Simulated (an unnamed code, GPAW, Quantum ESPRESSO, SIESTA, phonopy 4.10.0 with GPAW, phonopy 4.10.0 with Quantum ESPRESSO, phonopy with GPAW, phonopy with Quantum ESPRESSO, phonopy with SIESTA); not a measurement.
## Li2O (Fm-3m once relaxed): phonons from several programs

Wanted: supercells of Li2O (Fm-3m once relaxed) of one size, with several sources of forces.

Calculated with Quantum ESPRESSO 7.5; DFT LDA, scalar-relativistic, plane waves, JTH PAW pseudopotentials (first level).

Most raw output is cut from this account.

## 1. Starting point

The structure is trigonal, space group R-3m (No. 166). Conventional cell: a = 3.624 Å, b = 3.624 Å, c = 7.970 Å, α = 90.00°, β = 90.00°, γ = 120.00°. Nearest to Li lie 4 O at 1.99 to 2.20 Å. O has 8 Li at 1.99 to 2.20 Å nearest. Farther neighbours and most contacts between anions are not listed.

Coordinates:

```cif
data_structure
_symmetry_space_group_name_H-M 'P 1'
_symmetry_Int_Tables_number 1
_cell_length_a 3.3817
_cell_length_b 3.3817
_cell_length_c 3.3817
_cell_angle_alpha 64.800
_cell_angle_beta 64.800
_cell_angle_gamma 64.800
_cell_volume 30.22
loop_
_atom_site_label
_atom_site_type_symbol
_atom_site_fract_x
_atom_site_fract_y
_atom_site_fract_z
_atom_site_occupancy
Li1 Li 0.25000 0.25000 0.25000 1
Li2 Li 0.75000 0.75000 0.75000 1
O3 O 0.00000 0.00000 0.00000 1
```

## 2. A first look

A cheap run with smearing and empty bands tells whether the crystal has a gap, which sets the smearing width and the k meshes later on.

This step: DFT LDA, scalar-relativistic, plane waves, PAW; PAW set soft_1 (unnamed code).

input.yaml

```yaml
crystal:
  lattice:
    - [1.812, 1.04615869, 2.65666667]
    - [-1.812, 1.04615869, 2.65666667]
    - [0.0, -2.09231738, 2.65666667]
  atoms:
    - { symbol: Li, position: [0.25, 0.25, 0.25] }
    - { symbol: Li, position: [0.75, 0.75, 0.75] }
    - { symbol: O, position: [0.0, 0.0, 0.0] }
kpoints:
  mp_grid: { grid: [6, 6, 6] }
hamiltonian:
  xc: lda
  pseudopotentials: { kind: paw, paw: { folder: soft_1 }, xc_functional: pbe }
scf:
  occupations: { method: gaussian, width: 0.1 }
output:
  forces: true
  stress: true
  eigenvalues: true
```

Launch:

```
> dft run input.yaml --threads 8 --pin off --max-ram 17408MiB --backend cpu --events-out ev --progress --plain --runs-dir out
```

The job ended after 0.61 s (8 threads of Arm Neoverse V2, shared host; peak memory 0.17 GiB).

Numbers from this step:

| Property | Result |
| --- | --- |
| pressure | -14.71 GPa |
| gap on the k-mesh | 3.674 eV |
| volume per atom | 10.07 Å³ |

A gap of 3.7 eV opens on this mesh, so the crystal is taken as an insulator; the start stands at -15 GPa.

## 3. The level's own cell, Quantum ESPRESSO LDA

A level has its own equilibrium cell, which is sought here; levels that aren't relaxed below take the first one's cell. Plane waves with JTH PAW potentials: the basis doesn't move with the atoms and converges with the cutoff.

This step: DFT LDA, scalar-relativistic, plane waves, JTH PAW pseudopotentials (Quantum ESPRESSO 7.5).

relax.py

```python
import os
import numpy as np
from ase.io import read, write
from ase.calculators.espresso import Espresso, EspressoProfile
from ase.constraints import FixSymmetry
from ase.optimize import BFGS
from ase.filters import FrechetCellFilter

def calculator(label):
    return Espresso(profile=EspressoProfile(command='mpirun -n 8 pw.x -nk 8', pseudo_dir=os.path.abspath('pseudo')), directory=label,
                    pseudopotentials={'Li': 'Li.upf', 'O': 'O.upf'}, kpts=(6, 6, 6),
                    input_data=dict(ecutwfc=68.0, ecutrho=340.0, occupations='smearing', smearing='gaussian', degauss=0.002, conv_thr=1e-10,
                                    mixing_beta=0.7, electron_maxstep=200, tprnfor=True, tstress=True))

atoms = read('POSCAR')
atoms.set_constraint(FixSymmetry(atoms, symprec=1e-3))
atoms.calc = calculator('relax')
opt = BFGS(FrechetCellFilter(atoms), trajectory='relax.traj')
if not opt.run(fmax=0.002, steps=80):
    raise RuntimeError('relaxation not converged')
print('cell', atoms.cell.cellpar().round(4), 'volume per atom', round(atoms.get_volume() / len(atoms), 4))
```

POSCAR

```
Li O 
 1.0000000000000000
     1.8120000000000001    1.0461586899999999    2.6566666699999999
    -1.8120000000000001    1.0461586899999999    2.6566666699999999
     0.0000000000000000   -2.0923173799999999    2.6566666699999999
 Li  O  
   2   1
Direct
  0.2500000000000000  0.2500000000000000  0.2500000000000000
  0.7500000000000000  0.7499999999999999  0.7499999999999999
  0.0000000000000000 -0.0000000000000000 -0.0000000000000000
```

Launch:

```
> python relax.py
```

Relaxation path:

```tsv
step	energy less that of the first step (eV)	largest force (eV/Å)	volume (Å³)
1	0.0000	0.1514	30.22
2	-0.0358	0.1269	29.83
3	-0.3687	0.2508	25.03
4	-0.4097	0.4576	22.61
5	-0.4194	0.3638	22.99
6	-0.4355	0.1732	23.24
7	-0.4489	0.0400	23.11
8	-0.4518	0.1218	22.87
9	-0.4528	0.1267	22.76
10	-0.4550	0.1052	22.59
11	-0.4576	0.0570	22.55
12	-0.4599	0.0014	22.67
13	-0.4608	0.0099	22.84
14	-0.4610	0.0025	22.91
15	-0.4610	0.0003	22.91
```

```tsv
cell as run	before	after	change
a (Å)	3.382	3.188	-5.7 %
b (Å)	3.382	3.188	-5.7 %
c (Å)	3.382	3.188	-5.7 %
α (°)	64.80	60.00	-7.4 %
β (°)	64.80	60.00	-7.4 %
γ (°)	64.80	60.00	-7.4 %
volume (Å³/atom)	10.07	7.64	-24.2 %
```

The relaxed structure:

```cif
data_structure
_symmetry_space_group_name_H-M 'P 1'
_symmetry_Int_Tables_number 1
_cell_length_a 3.1881
_cell_length_b 3.1881
_cell_length_c 3.1881
_cell_angle_alpha 60.000
_cell_angle_beta 60.000
_cell_angle_gamma 60.000
_cell_volume 22.91
loop_
_atom_site_label
_atom_site_type_symbol
_atom_site_fract_x
_atom_site_fract_y
_atom_site_fract_z
_atom_site_occupancy
Li1 Li 0.25000 0.25000 0.25000 1
Li2 Li 0.75000 0.75000 0.75000 1
O3 O 0.00000 0.00000 0.00000 1
```

Worked out from the results:

| Quantity | Value |
| --- | --- |
| volume per atom | 7.637 Å³ |

The symmetry went from R-3m to Fm-3m, so the modes below belong to that structure, in the cell as given. The cutoff is raised for this step, since the stress converges more slowly than the forces and a low one would shrink the cell.

## 4. Forces on displaced supercells, Quantum ESPRESSO LDA (own cell)

Moving one atom of a 2×2×2 supercell by 0.02 Å and reading all forces gives a row of force constants; symmetry keeps the number of cells small.

forces.py

```python
import os
import numpy as np
from ase.io import read, write
from ase.calculators.espresso import Espresso, EspressoProfile
from glob import glob

def calculator(label):
    return Espresso(profile=EspressoProfile(command='mpirun -n 8 pw.x', pseudo_dir=os.path.abspath('pseudo')), directory=label,
                    pseudopotentials={'Li': 'Li.upf', 'O': 'O.upf'}, kpts=(3, 3, 3),
                    input_data=dict(ecutwfc=50.0, ecutrho=250.0, occupations='smearing', smearing='gaussian', degauss=0.002, conv_thr=1e-10,
                                    mixing_beta=0.7, electron_maxstep=200, tprnfor=True, tstress=False))

forces = []
for name in sorted(glob('POSCAR-*')):
    atoms = read(name, format='vasp')
    atoms.calc = calculator(name.replace('POSCAR', 'disp'))
    forces.append(atoms.get_forces())
    print(name, 'energy', round(atoms.get_potential_energy(), 6), 'eV  largest force', round(float(abs(forces[-1]).max()), 5), 'eV/A', flush=True)
np.save('forces.npy', np.array(forces))
```

POSCAR

```
Li O 
 1.0000000000000000
     1.5940366326606474    0.9203174789647484    2.6030509208819281
    -1.5940366326606474    0.9203174789647486    2.6030509208819281
     0.0000000000000000   -1.8406349579294967    2.6030509208819281
 Li  O  
   2   1
Direct
  0.2499999999999999  0.2500000000000000  0.2500000000000000
  0.7499999999999998  0.7499999999999998  0.7500000000000002
  0.0000000000000000 -0.0000000000000000 -0.0000000000000000
```

displace.py

```python
import phonopy
from phonopy.interface.calculator import read_crystal_structure, write_supercells_with_displacements

cell, info = read_crystal_structure('POSCAR', interface_mode='vasp')
ph = phonopy.Phonopy(cell, supercell_matrix=[2, 2, 2], primitive_matrix='P')
ph.generate_displacements(distance=0.02)
write_supercells_with_displacements('vasp', ph.supercell, ph.supercells_with_displacements)
ph.save('phonopy_disp.yaml')
print(len(ph.supercells_with_displacements), 'displaced supercells of', len(ph.supercell), 'atoms')
```

Launch:

```
> python displace.py
> python forces.py
```

The largest force components lie between 0.10 and 0.16 eV/Å. The forces are taken at 50 Ry, well under the cutoff of the relaxation, so they carry a larger basis error.

## 5. From forces to phonons, Quantum ESPRESSO LDA (own cell)

Forces over shifts give the constants, symmetry fills in the rest, and the drift of the forces is removed so that the acoustic modes vanish at Γ. Only wavevectors that fit the supercell are exact.

phonons.py

```python
import numpy as np
import phonopy

ph = phonopy.load('phonopy_disp.yaml', produce_fc=False, is_nac=False)
f = np.load('forces.npy')
ph.forces = f - f.mean(axis=1, keepdims=True)
ph.produce_force_constants()
ph.symmetrize_force_constants()
ph.run_mesh([2, 2, 2], is_gamma_center=True)
for q, w, x in zip(ph.mesh.qpoints, ph.mesh.weights, ph.mesh.frequencies):
    print('q', np.round(q, 4), 'weight', w, 'THz', np.round(x, 3))
ph.run_mesh([15, 15, 15], is_gamma_center=True)
ph.run_thermal_properties(temperatures=[100, 300], cutoff_frequency=0.05)
for t, F, S, C in zip(*ph.thermal_properties.thermal_properties):
    print(f'T {t:.0f} K  F {F:.3f} kJ/mol  S {S:.3f} J/K/mol  Cv {C:.3f} J/K/mol')
```

Launch:

```
> python phonons.py
```

Worked out from the results:

| Quantity | Value |
| --- | --- |
| share of modes beyond 3i cm⁻¹ on the dense interpolated mesh | 0 |
| lowest frequency on the path | 0 cm⁻¹ |
| highest optical zone-centre mode (no LO-TO term) | 560.8 cm⁻¹ |
| lowest optical zone-centre mode | 481.2 cm⁻¹ |
| lowest mode on the q mesh (acoustic ones at the zone centre apart) | 265.4 cm⁻¹ |

No LO-TO term; unit eigenvectors of the mass-weighted matrix. The modes at Γ (shares of kinetic energy by element, %):

```tsv
mode	frequency (cm⁻¹)	symmetry	Li %	O %
1	0.0	T1u	46	54
2	0.0	T1u	46	54
3	0.0	T1u	46	54
4	481.2	T1u	54	46
5	481.2	T1u	54	46
6	481.2	T1u	54	46
7	560.8	T2g	100	0
8	560.8	T2g	100	0
9	560.8	T2g	100	0
```

Displacements in mode 4 (481.2 cm⁻¹), the largest set to 1:
```
Li1  0.21  0.09 -1.00
Li2  0.21  0.09 -1.00
O3  -0.18 -0.07  0.87
```

Displacements in mode 7 (560.8 cm⁻¹), the largest set to 1:
```
Li1 -0.39  0.52  1.00
Li2  0.39 -0.52 -1.00
O3   0.00  0.00  0.00
```

Frequencies (cm⁻¹) at each irreducible wavevector; negative means imaginary. Frequencies by wavevector:

```tsv
q (fractions)	star	mode 1	mode 2	mode 3	mode 4	mode 5	mode 6	mode 7	mode 8	mode 9
0 0 0	1	0	0	0	481.2	481.2	481.2	560.8	560.8	560.8
-0.5 0 0	4	287.2	287.2	439.6	481.5	481.5	509	509	584.4	593.4
-0.5 -0.5 0	3	265.4	308.1	308.1	385.4	385.4	486.5	618	618	754
```

Phonopy, no LO-TO term. Phonon branches along the path, in cm⁻¹:

```tsv
point	branch 1	branch 2	branch 3	branch 4	branch 5	branch 6	branch 7	branch 8	branch 9
Γ	0	0	0	481	481	481	561	561	561
halfway	177	177	369	440	456	456	592	592	620
X	265	308	308	385	385	486	618	618	754
halfway	268	318	332	380	399	480	612	618	745
U	273	344	365	387	427	466	595	615	720
jump to K	273	344	365	387	427	466	595	615	720
halfway	186	246	361	460	482	514	534	564	610
Γ	0	0	0	481	481	481	561	561	561
halfway	193	193	303	485	485	536	536	539	578
L	287	287	440	482	482	509	509	584	593
halfway	303	324	359	420	469	510	519	637	654
W	272	307	388	439	439	490	490	683	697
halfway	268	308	370	387	402	474	584	640	736
X	265	308	308	385	385	486	618	618	754
```

The phonon density of states has structure finer than the step of the table below, so its rows give means over 25 cm⁻¹, whole bins alone (the curve runs from -10 to 785 cm⁻¹). Peaks (cm⁻¹: height): Li 275.1: 0.0176, 470.2: 0.0168, 610.2: 0.0227; O 295.1: 0.00918, 425.1: 0.0185, 465.2: 0.0250.

Phonopy on the run's constants, 21x21x21 mesh, Gaussian sigma 5.7 cm-1. Table of phonon density of states by wavenumber; means over each step; values in 1/cm⁻¹/cell:

```tsv
wavenumber (cm⁻¹)	Li	O
25	3.0e-5	3.4e-5
50	1.1e-4	1.2e-4
75	2.6e-4	3.0e-4
100	4.9e-4	5.5e-4
125	7.8e-4	8.7e-4
150	0.00111	0.00120
175	0.00165	0.00177
200	0.00231	0.00239
225	0.00333	0.00330
250	0.00538	0.00456
275	0.0139	0.00685
300	0.0110	0.00810
325	0.00984	0.00619
350	0.00582	0.00496
375	0.00681	0.00741
400	0.00733	0.00925
425	0.0104	0.0156
450	0.0132	0.0171
475	0.0157	0.0172
500	0.0134	0.00510
525	0.0145	0.00228
550	0.0152	0.00126
575	0.0173	0.00141
600	0.0218	0.00124
625	0.0180	5.6e-4
650	0.0113	3.0e-4
675	0.00797	1.6e-4
700	0.00603	7.7e-5
725	0.00384	2.5e-5
750	0.00125	2.1e-6
```

The lowest mode on the 2×2×2 mesh, acoustic ones at Γ apart, lies at 265 cm⁻¹.

## 6. The level's own cell, GPAW LDA

A level has its own equilibrium cell, which is sought here; levels that aren't relaxed below take the first one's cell. Plane waves don't move with the atoms and converge with the cutoff; the PAW setups add fixed atomic parts.

This step: DFT LDA, scalar-relativistic, plane waves, GPAW PAW setups (GPAW 26.7.0).

relax.py

```python
import os
import numpy as np
from ase.io import read, write
from gpaw import GPAW, PW, FermiDirac
from ase.constraints import FixSymmetry
from ase.optimize import BFGS
from ase.filters import FrechetCellFilter

def calculator(label):
    return GPAW(mode=PW(850), xc='LDA', kpts={'size': (8, 8, 8), 'gamma': True}, occupations=FermiDirac(0.01),
                convergence={'forces': 1e-4, 'density': 1e-7}, maxiter=200, txt=label + '.txt')

atoms = read('POSCAR')
atoms.set_constraint(FixSymmetry(atoms, symprec=1e-3))
atoms.calc = calculator('relax')
opt = BFGS(FrechetCellFilter(atoms), trajectory='relax.traj')
if not opt.run(fmax=0.002, steps=80):
    raise RuntimeError('relaxation not converged')
print('cell', atoms.cell.cellpar().round(4), 'volume per atom', round(atoms.get_volume() / len(atoms), 4))
```

POSCAR is that of step 4.

Launch:

```
> mpirun -n 8 gpaw python relax.py
```

Step by step:

```tsv
step	energy less that of the first step (eV)	volume (Å³)
1	0.0000	22.91
2	-0.0011	22.97
3	-0.0083	23.68
4	-0.0083	23.70
```

```tsv
conventional cell, symmetrised	before	after	change
a (Å)	4.509	4.560	+1.1 %
b (Å)	4.509	4.560	+1.1 %
c (Å)	4.509	4.560	+1.1 %
volume (Å³/atom)	7.64	7.90	+3.4 %
```

Final coordinates:

```
Li O
1.0
     1.61210    0.93075    2.63255
    -1.61210    0.93075    2.63255
     0.00000   -1.86149    2.63255
Li O
2 1
Direct
  0.25000 0.25000 0.25000
  0.75000 0.75000 0.75000
  0.00000 0.00000 0.00000
```

Worked out from the results:

```
volume per atom : 7.900 Å³
```

Its volume is 3.4 % above that of the first level. The cutoff is raised for this step, since the stress converges more slowly than the forces and a low one would shrink the cell.

## 7. Forces on displaced supercells, GPAW LDA (own cell)

forces.py

```python
import os
import numpy as np
from ase.io import read, write
from gpaw import GPAW, PW, FermiDirac
from glob import glob
from ase.parallel import parprint, world

def calculator(label):
    return GPAW(mode=PW(650), xc='LDA', kpts={'size': (4, 4, 4), 'gamma': True}, occupations=FermiDirac(0.01),
                convergence={'forces': 1e-4, 'density': 1e-7}, maxiter=200, txt=label + '.txt')

forces = []
for name in sorted(glob('POSCAR-*')):
    atoms = read(name, format='vasp')
    atoms.calc = calculator(name.replace('POSCAR', 'disp'))
    forces.append(atoms.get_forces())
    parprint(name, 'energy', round(atoms.get_potential_energy(), 6), 'eV  largest force', round(float(abs(forces[-1]).max()), 5), 'eV/A', flush=True)
if world.rank == 0:
    np.save('forces.npy', np.array(forces))
```

POSCAR

```
Li O 
 1.0000000000000000
     1.6121000035282067    0.9307463876642751    2.6325482760961556
    -1.6121000035282054    0.9307463876642743    2.6325482760961552
     0.0000000000000000   -1.8614927253285463    2.6325482937738238
 Li  O  
   2   1
Direct
  0.2500000000000000  0.2500000000000000  0.2500000000000000
  0.7499999999999998  0.7500000000000000  0.7500000000000001
  0.0000000000000000 -0.0000000000000000 -0.0000000000000000
```

displace.py is that of step 4.

Launch:

```
> python displace.py
> mpirun -n 8 gpaw python forces.py
```

Worked out from the results:

* net force left over, by displaced cell: 0, 1.00e-5 eV/Å

The largest force components lie between 0.10 and 0.15 eV/Å. The forces are taken at 650 eV, well under the cutoff of the relaxation, so they carry a larger basis error.

## 8. From forces to phonons, GPAW LDA (own cell)

phonons.py is that of step 5.

Launch:

```
> python phonons.py
```

Numbers from this step:

```
highest optical zone-centre mode (no LO-TO term)                   : 551.8 cm⁻¹
lowest optical zone-centre mode                                    : 473.5 cm⁻¹
lowest mode on the q mesh (acoustic ones at the zone centre apart) : 261.6 cm⁻¹
```

No LO-TO term; unit eigenvectors of the mass-weighted matrix. Modes at Γ, with each element's share of the kinetic energy:

```tsv
mode	frequency (cm⁻¹)	symmetry	Li %	O %
1	0.0	T1u	46	54
2	0.0	T1u	46	54
3	0.0	T1u	46	54
4	473.5	T1u	54	46
5	473.5	T1u	54	46
6	473.5	T1u	54	46
7	551.8	T2g	100	0
8	551.8	T2g	100	0
9	551.8	T2g	100	0
```

Frequencies (cm⁻¹) at each irreducible wavevector; negative means imaginary. Frequencies by wavevector:

```tsv
q (fractions)	star	mode 1	mode 2	mode 3	mode 4	mode 5	mode 6	mode 7	mode 8	mode 9
0 0 0	1	0	0	0	473.5	473.5	473.5	551.8	551.8	551.8
-0.5 0 0	4	281.7	281.7	436.7	473.4	473.4	501.2	501.2	574.9	588.1
-0.5 -0.5 0	3	261.6	302.8	302.8	379.5	379.5	482.9	608.6	608.6	749.8
```

Phonopy, no LO-TO term. The phonon branches at the labelled points (cm⁻¹):

```tsv
point	branch 1	branch 2	branch 3	branch 4	branch 5	branch 6	branch 7	branch 8	branch 9
Γ	0	0	0	474	474	474	552	552	552
halfway	174	174	366	433	448	448	582	582	614
X	262	303	303	380	380	483	609	609	750
halfway	263	312	327	374	393	476	603	609	740
U	268	338	359	381	422	461	587	607	714
jump to K	268	338	359	381	422	461	587	607	714
halfway	183	242	359	452	473	507	526	556	602
Γ	0	0	0	474	474	474	552	552	552
halfway	190	190	302	478	478	527	527	531	570
L	282	282	437	473	473	501	501	575	588
halfway	297	319	353	414	464	502	511	629	648
W	265	303	382	434	434	483	483	676	691
halfway	263	303	364	381	397	470	575	631	731
X	262	303	303	380	380	483	609	609	750
```

The phonon density of states has structure finer than the step of the table below, so its rows give means over 20 cm⁻¹, whole bins alone (the curve runs from -10 to 781 cm⁻¹). Peaks (cm⁻¹: height): Li 268.6: 0.0179, 308.3: 0.0126, 462.5: 0.0173, 601.8: 0.0227; O 288.4: 0.00914, 422.7: 0.018, 457.6: 0.0248.

Phonopy on the run's constants, 21x21x21 mesh, Gaussian sigma 5.6 cm-1. Phonon density of states against wavenumber; means over each step; values in 1/cm⁻¹/cell:

```tsv
wavenumber (cm⁻¹)	Li	O
0	7.5e-6	7.5e-6
20	1.2e-5	1.3e-5
40	8.1e-5	9.1e-5
60	1.9e-4	2.2e-4
80	2.7e-4	3.1e-4
100	5.4e-4	6.0e-4
120	7.3e-4	8.1e-4
140	9.8e-4	0.00107
160	0.00145	0.00157
180	0.00190	0.00198
200	0.00242	0.00248
220	0.00338	0.00336
240	0.00472	0.00432
260	0.0110	0.00576
280	0.0133	0.00794
300	0.0111	0.00764
320	0.0102	0.00618
340	0.00594	0.00457
360	0.00664	0.00678
380	0.00717	0.00790
400	0.00769	0.0101
420	0.0110	0.0162
440	0.0126	0.0150
460	0.0164	0.0223
480	0.0135	0.0101
500	0.0142	0.00429
520	0.0147	0.00216
540	0.0153	0.00131
560	0.0166	0.00128
580	0.0196	0.00154
600	0.0219	9.3e-4
620	0.0164	5.1e-4
640	0.0114	3.1e-4
660	0.00864	1.9e-4
680	0.00682	1.1e-4
700	0.00546	6.3e-5
720	0.00373	2.6e-5
740	0.00182	4.6e-6
760	1.4e-4	0
```

The highest mode goes from 754 cm⁻¹ in the first level to 750 cm⁻¹, in a cell 3.4 % larger, which alone would push it that way.

## 9. Side by side: Quantum ESPRESSO LDA JTH PAW 50 (own cell) and GPAW LDA 650 (own cell)

Modes are matched by rank at each shared wavevector, so modes of unlike symmetry can be paired where their order differs.

Worked out from the results:

* root-mean-square difference: 7.1 cm⁻¹
* largest difference: 9.49 cm⁻¹
* root-mean-square difference on the path: 6.5 cm⁻¹
* largest difference on the path: 9.5 cm⁻¹

The 12 of 24 modes that differ most. Frequencies side by side:

```tsv
q (reciprocal lattice)	mode	Quantum ESPRESSO LDA JTH PAW 50 (own cell) (cm⁻¹)	GPAW LDA 650 (own cell) (cm⁻¹)
0 0 0	4	481.2	473.5
0 0 0	5	481.2	473.5
0 0 0	7	560.8	551.8
0 0 0	8	560.8	551.8
0 0 0	9	560.8	551.8
-0.5 0 0	4	481.5	473.4
-0.5 0 0	5	481.5	473.4
-0.5 0 0	6	509	501.2
-0.5 0 0	7	509	501.2
-0.5 0 0	8	584.4	574.9
-0.5 -0.5 0	7	618	608.6
-0.5 -0.5 0	8	618	608.6
```

Lines: Quantum ESPRESSO LDA JTH PAW 50 (own cell). The phonon branches at the labelled points (cm⁻¹):

(Unchanged from step 5.)

The same for GPAW LDA 650 (own cell):

```tsv
point	branch 1	branch 2	branch 3	branch 4	branch 5	branch 6	branch 7	branch 8	branch 9
Γ	0	0	0	474	474	474	552	552	552
X	262	303	303	380	380	483	609	609	750
U	268	338	359	381	422	461	587	607	714
K	268	338	359	381	422	461	587	607	714
Γ	0	0	0	474	474	474	552	552	552
L	282	282	437	473	473	501	501	575	588
W	265	303	382	434	434	483	483	676	691
X	262	303	303	380	380	483	609	609	750
```

Differences on the mesh leave out the acoustic modes at Γ and count each listed wavevector once.

The largest difference on the solved modes is 9.5 cm⁻¹, 1.3 % of the first level's highest frequency, between 584 and 575 cm⁻¹ as paired by rank.

(Part 1 of 2 ends here.)

[Host names and launcher messages were left out of these logs when they were recorded.]

[Logs are printed without paths, hosts, clocks, repeated set-up lines and the standing remarks that a program may print on its own settings, such as how far it seeks lower states.]

[Hosts, paths, dates, database ids (printed as entryN), source tags and the programs' standing remarks are cut or masked in the printed files.]
